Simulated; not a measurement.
## The complex V_Al-H in Al2O3 (R-3c) at charge −2

One charge state (−2) of a complex in Al2O3 (R-3c), run in a cell of 80 host atoms with 1 Al taken out and 1 H put in.

Method: plane-wave PAW DFT, PBEsol; relaxation and single points of a defect supercell at fixed charge in a uniform background.

## 1. The starting structure

The cell holds 80 atoms: 31 Al, 48 O and 1 H. Cell: a = 10.280 Å, b = 10.280 Å, c = 10.280 Å, α = 55.3°, β = 55.3°, γ = 55.3°. It derives from Al2O3 (space group R-3c). Nearest the centre at fractional (0.426, 0.426, 0.426): H80 at 0.87 Å, O25 at 1.86 Å, O19 at 1.86 Å, O48 at 1.86 Å, O17 at 1.97 Å, O24 at 1.97 Å, O46 at 1.97 Å, Al1 at 2.66 Å. The cell carries charge −2.

The host's dielectric constants go in as inputs: (3.30, 3.30, 3.26) for the electrons alone, (9.72, 9.72, 11.81) with the ions, computed on the host (DFPT, PBEsol).

The cell's shortest repeat is 9.5 Å.

## 2. Relaxing the atoms, PBEsol

Each atom starts 0.05 Å or so off its site in a random direction. Forces are taken at one point at (¼, ¼, ¼). The cell holds 2 electrons more than the neutral one, with a uniform background that keeps it neutral on the whole.

The input, qm2.relax/input.yaml:

```yaml
crystal:
  lattice:
    - [4.77386743, 2.75619364, 8.67653806]
    - [-4.77386743, 2.75619364, 8.67653806]
    - [0.0, -5.51238729, 8.67653806]
  atoms:
    - { symbol: Al, position: [0.32396044, 0.32396044, 0.32396044] }
    - { symbol: Al, position: [0.07396044, 0.07396044, 0.07396044] }
    - { symbol: Al, position: [0.17603956, 0.17603956, 0.17603956] }
    - { symbol: O, position: [0.22207012, 0.02792988, 0.375] }
    - { symbol: O, position: [0.47207012, 0.125, 0.27792988] }
    - { symbol: O, position: [0.02792988, 0.375, 0.22207012] }
    - { symbol: O, position: [0.375, 0.22207012, 0.02792988] }
    - { symbol: O, position: [0.125, 0.27792988, 0.47207012] }
    - { symbol: O, position: [0.27792988, 0.47207012, 0.125] }
    - { symbol: Al, position: [0.32396044, 0.32396044, 0.82396044] }
    - { symbol: Al, position: [0.42603956, 0.42603956, 0.92603956] }
    - { symbol: Al, position: [0.07396044, 0.07396044, 0.57396044] }
    - { symbol: Al, position: [0.17603956, 0.17603956, 0.67603956] }
    - { symbol: O, position: [0.22207012, 0.02792988, 0.875] }
    - { symbol: O, position: [0.47207012, 0.125, 0.77792988] }
    - { symbol: O, position: [0.02792988, 0.375, 0.72207012] }
    - { symbol: O, position: [0.375, 0.22207012, 0.52792988] }
    - { symbol: O, position: [0.125, 0.27792988, 0.97207012] }
    - { symbol: O, position: [0.27792988, 0.47207012, 0.625] }
    - { symbol: Al, position: [0.32396044, 0.82396044, 0.32396044] }
    - { symbol: Al, position: [0.42603956, 0.92603956, 0.42603956] }
    - { symbol: Al, position: [0.07396044, 0.57396044, 0.07396044] }
    - { symbol: Al, position: [0.17603956, 0.67603956, 0.17603956] }
    - { symbol: O, position: [0.22207012, 0.52792988, 0.375] }
    - { symbol: O, position: [0.47207012, 0.625, 0.27792988] }
    - { symbol: O, position: [0.02792988, 0.875, 0.22207012] }
    - { symbol: O, position: [0.375, 0.72207012, 0.02792988] }
    - { symbol: O, position: [0.125, 0.77792988, 0.47207012] }
    - { symbol: O, position: [0.27792988, 0.97207012, 0.125] }
    - { symbol: Al, position: [0.32396044, 0.82396044, 0.82396044] }
    - { symbol: Al, position: [0.42603956, 0.92603956, 0.92603956] }
    - { symbol: Al, position: [0.07396044, 0.57396044, 0.57396044] }
    - { symbol: Al, position: [0.17603956, 0.67603956, 0.67603956] }
    - { symbol: O, position: [0.22207012, 0.52792988, 0.875] }
    - { symbol: O, position: [0.47207012, 0.625, 0.77792988] }
    - { symbol: O, position: [0.02792988, 0.875, 0.72207012] }
    - { symbol: O, position: [0.375, 0.72207012, 0.52792988] }
    - { symbol: O, position: [0.125, 0.77792988, 0.97207012] }
    - { symbol: O, position: [0.27792988, 0.97207012, 0.625] }
    - { symbol: Al, position: [0.82396044, 0.32396044, 0.32396044] }
    - { symbol: Al, position: [0.92603956, 0.42603956, 0.42603956] }
    - { symbol: Al, position: [0.57396044, 0.07396044, 0.07396044] }
    - { symbol: Al, position: [0.67603956, 0.17603956, 0.17603956] }
    - { symbol: O, position: [0.72207012, 0.02792988, 0.375] }
    - { symbol: O, position: [0.97207012, 0.125, 0.27792988] }
    - { symbol: O, position: [0.52792988, 0.375, 0.22207012] }
    - { symbol: O, position: [0.875, 0.22207012, 0.02792988] }
    - { symbol: O, position: [0.625, 0.27792988, 0.47207012] }
    - { symbol: O, position: [0.77792988, 0.47207012, 0.125] }
    - { symbol: Al, position: [0.82396044, 0.32396044, 0.82396044] }
    - { symbol: Al, position: [0.92603956, 0.42603956, 0.92603956] }
    - { symbol: Al, position: [0.57396044, 0.07396044, 0.57396044] }
    - { symbol: Al, position: [0.67603956, 0.17603956, 0.67603956] }
    - { symbol: O, position: [0.72207012, 0.02792988, 0.875] }
    - { symbol: O, position: [0.97207012, 0.125, 0.77792988] }
    - { symbol: O, position: [0.52792988, 0.375, 0.72207012] }
    - { symbol: O, position: [0.875, 0.22207012, 0.52792988] }
    - { symbol: O, position: [0.625, 0.27792988, 0.97207012] }
    - { symbol: O, position: [0.77792988, 0.47207012, 0.625] }
    - { symbol: Al, position: [0.82396044, 0.82396044, 0.32396044] }
    - { symbol: Al, position: [0.92603956, 0.92603956, 0.42603956] }
    - { symbol: Al, position: [0.57396044, 0.57396044, 0.07396044] }
    - { symbol: Al, position: [0.67603956, 0.67603956, 0.17603956] }
    - { symbol: O, position: [0.72207012, 0.52792988, 0.375] }
    - { symbol: O, position: [0.97207012, 0.625, 0.27792988] }
    - { symbol: O, position: [0.52792988, 0.875, 0.22207012] }
    - { symbol: O, position: [0.875, 0.72207012, 0.02792988] }
    - { symbol: O, position: [0.625, 0.77792988, 0.47207012] }
    - { symbol: O, position: [0.77792988, 0.97207012, 0.125] }
    - { symbol: Al, position: [0.82396044, 0.82396044, 0.82396044] }
    - { symbol: Al, position: [0.92603956, 0.92603956, 0.92603956] }
    - { symbol: Al, position: [0.57396044, 0.57396044, 0.57396044] }
    - { symbol: Al, position: [0.67603956, 0.67603956, 0.67603956] }
    - { symbol: O, position: [0.72207012, 0.52792988, 0.875] }
    - { symbol: O, position: [0.97207012, 0.625, 0.77792988] }
    - { symbol: O, position: [0.52792988, 0.875, 0.72207012] }
    - { symbol: O, position: [0.875, 0.72207012, 0.52792988] }
    - { symbol: O, position: [0.625, 0.77792988, 0.97207012] }
    - { symbol: O, position: [0.77792988, 0.97207012, 0.625] }
    - { symbol: H, position: [0.518791, 0.357068, 0.447435] }
  host:
    repeats: [2, 2, 2]
    atoms:
      - { symbol: Al, position: [0.64792089, 0.64792089, 0.64792089] }
      - { symbol: Al, position: [0.85207911, 0.85207911, 0.85207911] }
      # ... 8 more atoms of the perfect host
total_charge: -2
basis:
  ecutwfc: 420
  xc_grid: 2
hamiltonian:
  xc: pbesol
kpoints:
  mp_grid: { grid: [1, 1, 1], shift: [0.25, 0.25, 0.25] }
scf:
  occupations: { method: fixed }
  max_iter: 80
output:
  forces: true
  charged_corrections:
    epsilon: [3.3, 3.3, 3.26]
    static_epsilon: [9.72, 9.72, 11.81]
    defect_position: [0.426048, 0.426048, 0.426048]
relax:
  f_tol: 0.02
  max_steps: 80
  random_displacement: { amplitude: 0.05, seed: 6040 }
checkpoint:
  write: "../qm2.relax.run"
  compress: false
  write_wavefunctions: true
  write_every: 100000
```

On the command line:

```
$ dft run input.yaml --threads 8 --pin off --max-ram 22609MiB --backend cpu --events-out ev --progress --plain --runs-dir out
```

Numbers of over 12 decimals in the logs are rounded to 6 here.

What it wrote:

```text
[... repeated set-up lines and file paths are left out, and long positions are rounded to six places ...]
Engine: dft, aarch64-unknown-linux-gnu
Pseudopotentials: kind: paw
Pseudopotential: Al, paw, valence charge 3, recommended cutoff 420 eV (normal), Al.paw
Pseudopotential: O, paw, valence charge 6, recommended cutoff 420 eV (normal), O.paw
Pseudopotential: H, paw, valence charge 1, recommended cutoff 420 eV (normal), H.paw
Functional definition: PBEsol
  exchange = pbesol_x
  correlation = pbesol_c
Crystal: 80 atoms, lattice volume = 684.980 Å³
Basis set: ecut = 420 eV, 13367 PW (Γ), exchange–correlation on 144×144×144 points (8 copies of the dense FFT grid, shifted against one another)
Bands: 272, of which v1, the nominal top of the filled ones, is band 192 counted from 1 (191 counted from 0)
Symmetry: 1 space group operations
k-points: 1
Non-local potential: Al, projectors of the file, l = 0: 2, l = 1: 2, l = 2: 1
Non-local potential: O, projectors of the file, l = 0: 2, l = 1: 2, l = 2: 1
Non-local potential: H, projectors of the file, l = 0: 2, l = 1: 1
PAW form: soft (Blöchl's): semilocal exchange-correlation on the pseudo side does not see the compensation charge
PAW frozen core: Al, regenerated for the run's functional, and the local potential with it (the file was generated under x = pbe(κ = 0.804, μ = 0.219515), c = pbe(β = 0.066725))
PAW frozen core: O, regenerated for the run's functional, and the local potential with it (the file was generated under x = pbe(κ = 0.804, μ = 0.219515), c = pbe(β = 0.066725))
PAW one-centre angular grid: Al, 110 points (default); XC on 64 Gauss nodes
PAW one-centre angular grid: O, 110 points (default); XC on 64 Gauss nodes
PAW one-centre angular grid: H, 110 points (default); XC on 64 Gauss nodes
Initial density: superposition of atomic densities (neutral atoms scaled as one to the charged cell's electrons: chi_scale 0, normalization atom), corrected by the library's trained network
Initial wavefunctions: pseudopotential atomic-orbital guess
Functional: x = pbesol(κ = 0.804, μ = 0.123457), c = pbesol(β = 0.046)
SCF iter   1: F=—  HF=-43293.260097 eV  |F-HF|=—  |Δ(HF+E_count)|=         —  Δρ=2.66e-2  dr2=3.84e0  ethr=1.77e-3  ⟨swp⟩=5.0  Hψ=868  notcnv=0  defer=78
preconditioner: auto → Resta (q_TF=auto, 2.477 Å⁻¹)  ε∞=3.6  [insulator: Δε(μ)=4.351 eV  Ē_g=17.221 eV  n_scr=174 (ndim 8)  ℏωp=27.8 eV  f_vac=0.000  ε∞_Penn≈3.6]
SCF iter   2: F=—  HF=-43292.065439 eV  |F-HF|=—  |Δ(HF+E_count)|=    1.19e0  Δρ=3.93e-3  dr2=1.07e-1  ethr=1.00e-3  ⟨swp⟩=2.0  Hψ=423  notcnv=0  defer=78
SCF iter   3: F=—  HF=-43292.047318 eV  |F-HF|=—  |Δ(HF+E_count)|=   1.81e-2  Δρ=2.04e-3  dr2=3.77e-2  ethr=2.80e-5  ⟨swp⟩=2.0  Hψ=344  notcnv=0  defer=78
SCF iter   4: F=—  HF=-43292.038391 eV  |F-HF|=—  |Δ(HF+E_count)|=   8.93e-3  Δρ=8.73e-4  dr2=3.69e-3  ethr=9.81e-6  ⟨swp⟩=3.0  Hψ=346  notcnv=0  defer=78
SCF iter   5: F=—  HF=-43292.038113 eV  |F-HF|=—  |Δ(HF+E_count)|=   2.78e-4  Δρ=2.35e-4  dr2=3.19e-4  ethr=9.61e-7  ⟨swp⟩=3.0  Hψ=427  notcnv=0  defer=78
SCF iter   6: F=—  HF=-43292.038124 eV  |F-HF|=—  |Δ(HF+E_count)|=   1.08e-5  Δρ=6.80e-5  dr2=2.17e-5  ethr=8.30e-8  ⟨swp⟩=2.0  Hψ=347  notcnv=0  defer=78
SCF iter   7: F=-43292.038123 eV  HF=-43292.038124 eV  |F-HF|=1.67e-6  |Δ(HF+E_count)|=   1.73e-8  Δρ=2.76e-5  dr2=3.32e-6  ethr=2.60e-9  ⟨swp⟩=4.0  Hψ=804  notcnv=0
SCF 1 converged in 7 iterations: F = -43292.038123 eV  dr2 = 3.32e-6
  greatest PAW one-centre occupation: 0.861 electrons in one spin orbital (limit 2), on the O atom at site 24 (counted from 0), in its partial waves of l = 0
relax step   1: F+E_penalty+E_count = -43292.03812260 eV  Δ(F+E_penalty+E_count) = +0.000e0 eV  max|allowed force component| = 4.104e0 eV/Å  Δτ_max = 0.0000 Å  (7 SCF iters, dr2 threshold 1.00e-5 eV, accepted)
[... the SCF cycles and remarks between the steps are left out from here to the last step ...]
relax step   2: F+E_penalty+E_count = -43295.24774909 eV  Δ(F+E_penalty+E_count) = -3.210e0 eV  max|allowed force component| = 2.572e0 eV/Å  Δτ_max = 0.1835 Å  (6 SCF iters, dr2 threshold 1.00e-4 eV, accepted)
relax step   3: F+E_penalty+E_count = -43296.58172954 eV  Δ(F+E_penalty+E_count) = -1.334e0 eV  max|allowed force component| = 1.152e0 eV/Å  Δτ_max = 0.1956 Å  (6 SCF iters, dr2 threshold 1.00e-4 eV, accepted)
relax step   4: F+E_penalty+E_count = -43296.73541062 eV  Δ(F+E_penalty+E_count) = -1.537e-1 eV  max|allowed force component| = 9.772e-1 eV/Å  Δτ_max = 0.1070 Å  (5 SCF iters, dr2 threshold 1.00e-4 eV, accepted)
relax step   5: F+E_penalty+E_count = -43296.79602449 eV  Δ(F+E_penalty+E_count) = -6.061e-2 eV  max|allowed force component| = 1.775e-1 eV/Å  Δτ_max = 0.0504 Å  (5 SCF iters, dr2 threshold 1.00e-4 eV, accepted)
relax step   6: F+E_penalty+E_count = -43296.80161131 eV  Δ(F+E_penalty+E_count) = -5.587e-3 eV  max|allowed force component| = 9.177e-2 eV/Å  Δτ_max = 0.0448 Å  (5 SCF iters, dr2 threshold 1.97e-6 eV, accepted)
relax step   7: F+E_penalty+E_count = -43296.80332330 eV  Δ(F+E_penalty+E_count) = -1.712e-3 eV  max|allowed force component| = 1.365e-2 eV/Å  Δτ_max = 0.0196 Å  (5 SCF iters, dr2 threshold 5.26e-7 eV, accepted)
iter 1 solved again at ethr=2.47e-11 eV; its pass at ethr=3.10e-3 eV (dr2=9.50e-8 eV) is discarded
SCF iter   1: F=—  HF=-43296.803277 eV  |F-HF|=—  |Δ(HF+E_count)|=         —  Δρ=4.50e-6  dr2=9.54e-8  ethr=2.47e-11  ⟨swp⟩=1.0  Hψ=618  notcnv=0  defer=73
SCF iter   2: F=-43296.803323 eV  HF=-43296.803323 eV  |F-HF|=3.11e-9  |Δ(HF+E_count)|=   4.62e-5  Δρ=1.44e-6  dr2=1.26e-8  ethr=2.47e-11  ⟨swp⟩=4.0  Hψ=683  notcnv=0
SCF 8 converged in 2 iterations: F = -43296.803323 eV  dr2 = 1.26e-8
relax step   8: F+E_penalty+E_count = -43296.80332334 eV  Δ(F+E_penalty+E_count) = -4.361e-8 eV  max|allowed force component| = 1.360e-2 eV/Å  Δτ_max = 0.0000 Å  (2 SCF iters, accepted)
NSCF: frozen V_eff on 1 k-points
the band table was solved once a step of the walk had ended and its energy, with any forces and stress, was formed, with the checks that follow a solve (1421 applications of the Hamiltonian). They found nothing against the state; [...]
SCF converged after 2 iterations
Free energy (F): -43296.803323 eV
Harris-Foulkes:  -43296.803323 eV  (|F-HF|=3.11e-9)
Internal energy: -43296.803323 eV  (E = F + TS)
E sigma→0 (E₀):  -43296.803323 eV
Fermi energy:    7.913279 eV
--- Per-component energies (eV) ---
  E_band       = 390.825804
  E_kinetic    = 9442.744567
  E_local      = -16002.112065  (includes V_loc(G=0)·N_el)
  E_nonlocal   = 2612.334266
  E_hartree    = 5874.039596
  E_xc         = -4832.030152
  E_vxc        = -5543.490279  (∫ρ·V_xc dr)
  E_paw        = -21445.108704  (= ΣΔE_a)
  E_vpaw       = -1866.848764  (= ΣTr[D̂ρ^β])
  E_aug_tail   = 0.120307  (compensation charges beyond the density's cutoff)
  E_ewald      = -18949.078267
  E_core_change = 2.287129  (= ΣΔE_core)
  E_smearing   = -0.000000  (= −TS)
  E_closure    = 0.000000  (closes the sum)
  E_deformation_potential = -36.524462  (in the stress; not in F)
  Σ components = -43296.803323   (vs F -43296.803323, Δ=0.00e0)
--- Forces (eV/Å), atoms counted from 1 ---
  atom   1  Al    -0.00062019    -0.00146626    -0.00202119
  atom   2  Al    -0.00035549    -0.00014798     0.00032235
  [... 14 atoms left out ...]
  atom  17  O     -0.00175066    -0.00175114    -0.00163746
  [... 1 atom left out ...]
  atom  19  O     -0.00097863    -0.00093330    -0.00114667
  [... 4 atoms left out ...]
  atom  24  O     -0.00241532     0.00209655    -0.00431177
  atom  25  O      0.00669473    -0.00171595    -0.00560187
  [... 6 atoms left out ...]
  atom  32  Al    -0.00107641    -0.00071909    -0.00056384
  [... 13 atoms left out ...]
  atom  46  O     -0.00268420     0.00271967    -0.00262842
  [... 1 atom left out ...]
  atom  48  O     -0.01360257     0.00297062     0.00369663
  [... 13 atoms left out ...]
  atom  62  Al     0.00003028     0.00259294     0.00019013
  [... 17 atoms left out ...]
  atom  80  H      0.00649936    -0.00599651     0.00368365
  max |Σ_I F_I| component: 6.95e-6 eV/Å
--- Charged-cell corrections in eV (Makov–Payne, q = -2.000 e, ε = [9.720, 9.720, 11.810]) ---
  F (periodic)     = -43296.803323  (uncorrected; the corrections below are reported, never added to it)
  E_corr1          = +0.909765  (monopole, q²α_M/2ε̄L, of the cell on which ε is isotropic)
  F Makov-Payne    = -43295.893559  (F + E_corr1; no measured alignment; for a localised charge, not one spread in a band: unchecked)
  no potential alignment in this run, which stands beside a crystal: run the host's input off dft write-host-input, and read the two finished runs by dft place-levels (neither reads a slab, a wire or a sheet, whose cell leaves a vacuum)
--- Band table (eV) ---
  k-point 0: bands = ["-11.8818", "-11.4943", "-11.1516", "-10.8728", [... 264 left out ...] "20.3815", "20.3996", "20.4380", "20.4768"]
--- Relaxed structure (8 steps of the walk, 8 accepted, 0 SCFs on fresh bases) ---
  F+E_penalty+E_count = -43296.80332334 eV   max|allowed force component| = 1.360e-2 eV/Å
  atoms:
    - { symbol: Al, position: [0.331884, 0.331911, 0.331516] }
    - { symbol: Al, position: [0.073242, 0.074886, 0.073464] }
    [... 14 atoms left out ...]
    - { symbol: O, position: [0.370628, 0.208259, 0.533566] }
    [... 1 atom left out ...]
    - { symbol: O, position: [0.268867, 0.476295, 0.635681] }
    [... 4 atoms left out ...]
    - { symbol: O, position: [0.208595, 0.532804, 0.369778] }
    - { symbol: O, position: [0.479382, 0.633444, 0.268287] }
    [... 6 atoms left out ...]
    - { symbol: Al, position: [0.095064, 0.564418, 0.564926] }
    [... 13 atoms left out ...]
    - { symbol: O, position: [0.533593, 0.369547, 0.209988] }
    [... 1 atom left out ...]
    - { symbol: O, position: [0.627319, 0.280272, 0.469925] }
    [... 13 atoms left out ...]
    - { symbol: Al, position: [0.565003, 0.565688, 0.092884] }
    [... 17 atoms left out ...]
    - { symbol: H, position: [0.525845, 0.386601, 0.454485] }
```

Elapsed: 44 s, on 8 threads of Arm Neoverse V2, shared host; peak memory 1.4 GiB.

Step by step:

| step | energy less that of the first step (eV) | largest force component (eV/Å) |
| --- | --- | --- |
| 1 | 0.0000 | 4.1043 |
| 2 | -3.2096 | 2.5718 |
| 3 | -4.5436 | 1.1520 |
| 4 | -4.6973 | 0.9772 |
| 5 | -4.7579 | 0.1775 |
| 6 | -4.7635 | 0.0918 |
| 7 | -4.7652 | 0.0136 |
| 8 | -4.7652 | 0.0136 |

The atoms that moved most (Å, from the sites as typed, ahead of the random displacement, the mean shift of all atoms taken out):

| atom | dx | dy | dz | length |
| --- | --- | --- | --- | --- |
| H80 | -0.103 | 0.060 | 0.377 | 0.395 |
| Al1 | 0.004 | 0.000 | 0.202 | 0.202 |
| Al32 | 0.151 | 0.080 | 0.020 | 0.172 |
| Al62 | 0.001 | -0.154 | 0.013 | 0.154 |
| O24 | -0.083 | 0.003 | -0.121 | 0.147 |
| O17 | 0.050 | -0.083 | -0.110 | 0.147 |
| O46 | 0.058 | 0.065 | -0.104 | 0.136 |
| O25 | -0.001 | 0.095 | 0.052 | 0.108 |

The largest force component ends at 0.0136 eV/Å, within the tolerance of 0.02 eV/Å. The energy fell by 4.77 eV, counted from the randomly displaced start.

The atoms nearest to the centre after the run:

| atom | distance (Å) |
| --- | --- |
| H80 | 1.018 |
| O48 | 1.870 |
| O25 | 1.965 |
| O19 | 1.969 |
| O46 | 2.106 |
| O17 | 2.116 |
| O24 | 2.120 |
| Al1 | 2.454 |

Neighbours of the added atoms: H80: O48 1.00, O25 2.11, O19 2.21 Å.

[end of part 1 of 2]

[Logs are printed without paths, hosts, clocks, repeated set-up lines and the standing remarks that a program may print on its own settings, such as how far it seeks lower states.]

[Hosts, paths, dates, database ids (printed as entryN), source tags and the programs' standing remarks are cut or masked in the printed files.]

[A defect's name tells the site on which it was built; relaxed atoms can leave that site.]

[For some hosts the program warned that the k-mesh of the response run may be too coarse for force constants and the static dielectric constant; such warnings are not shown here.]
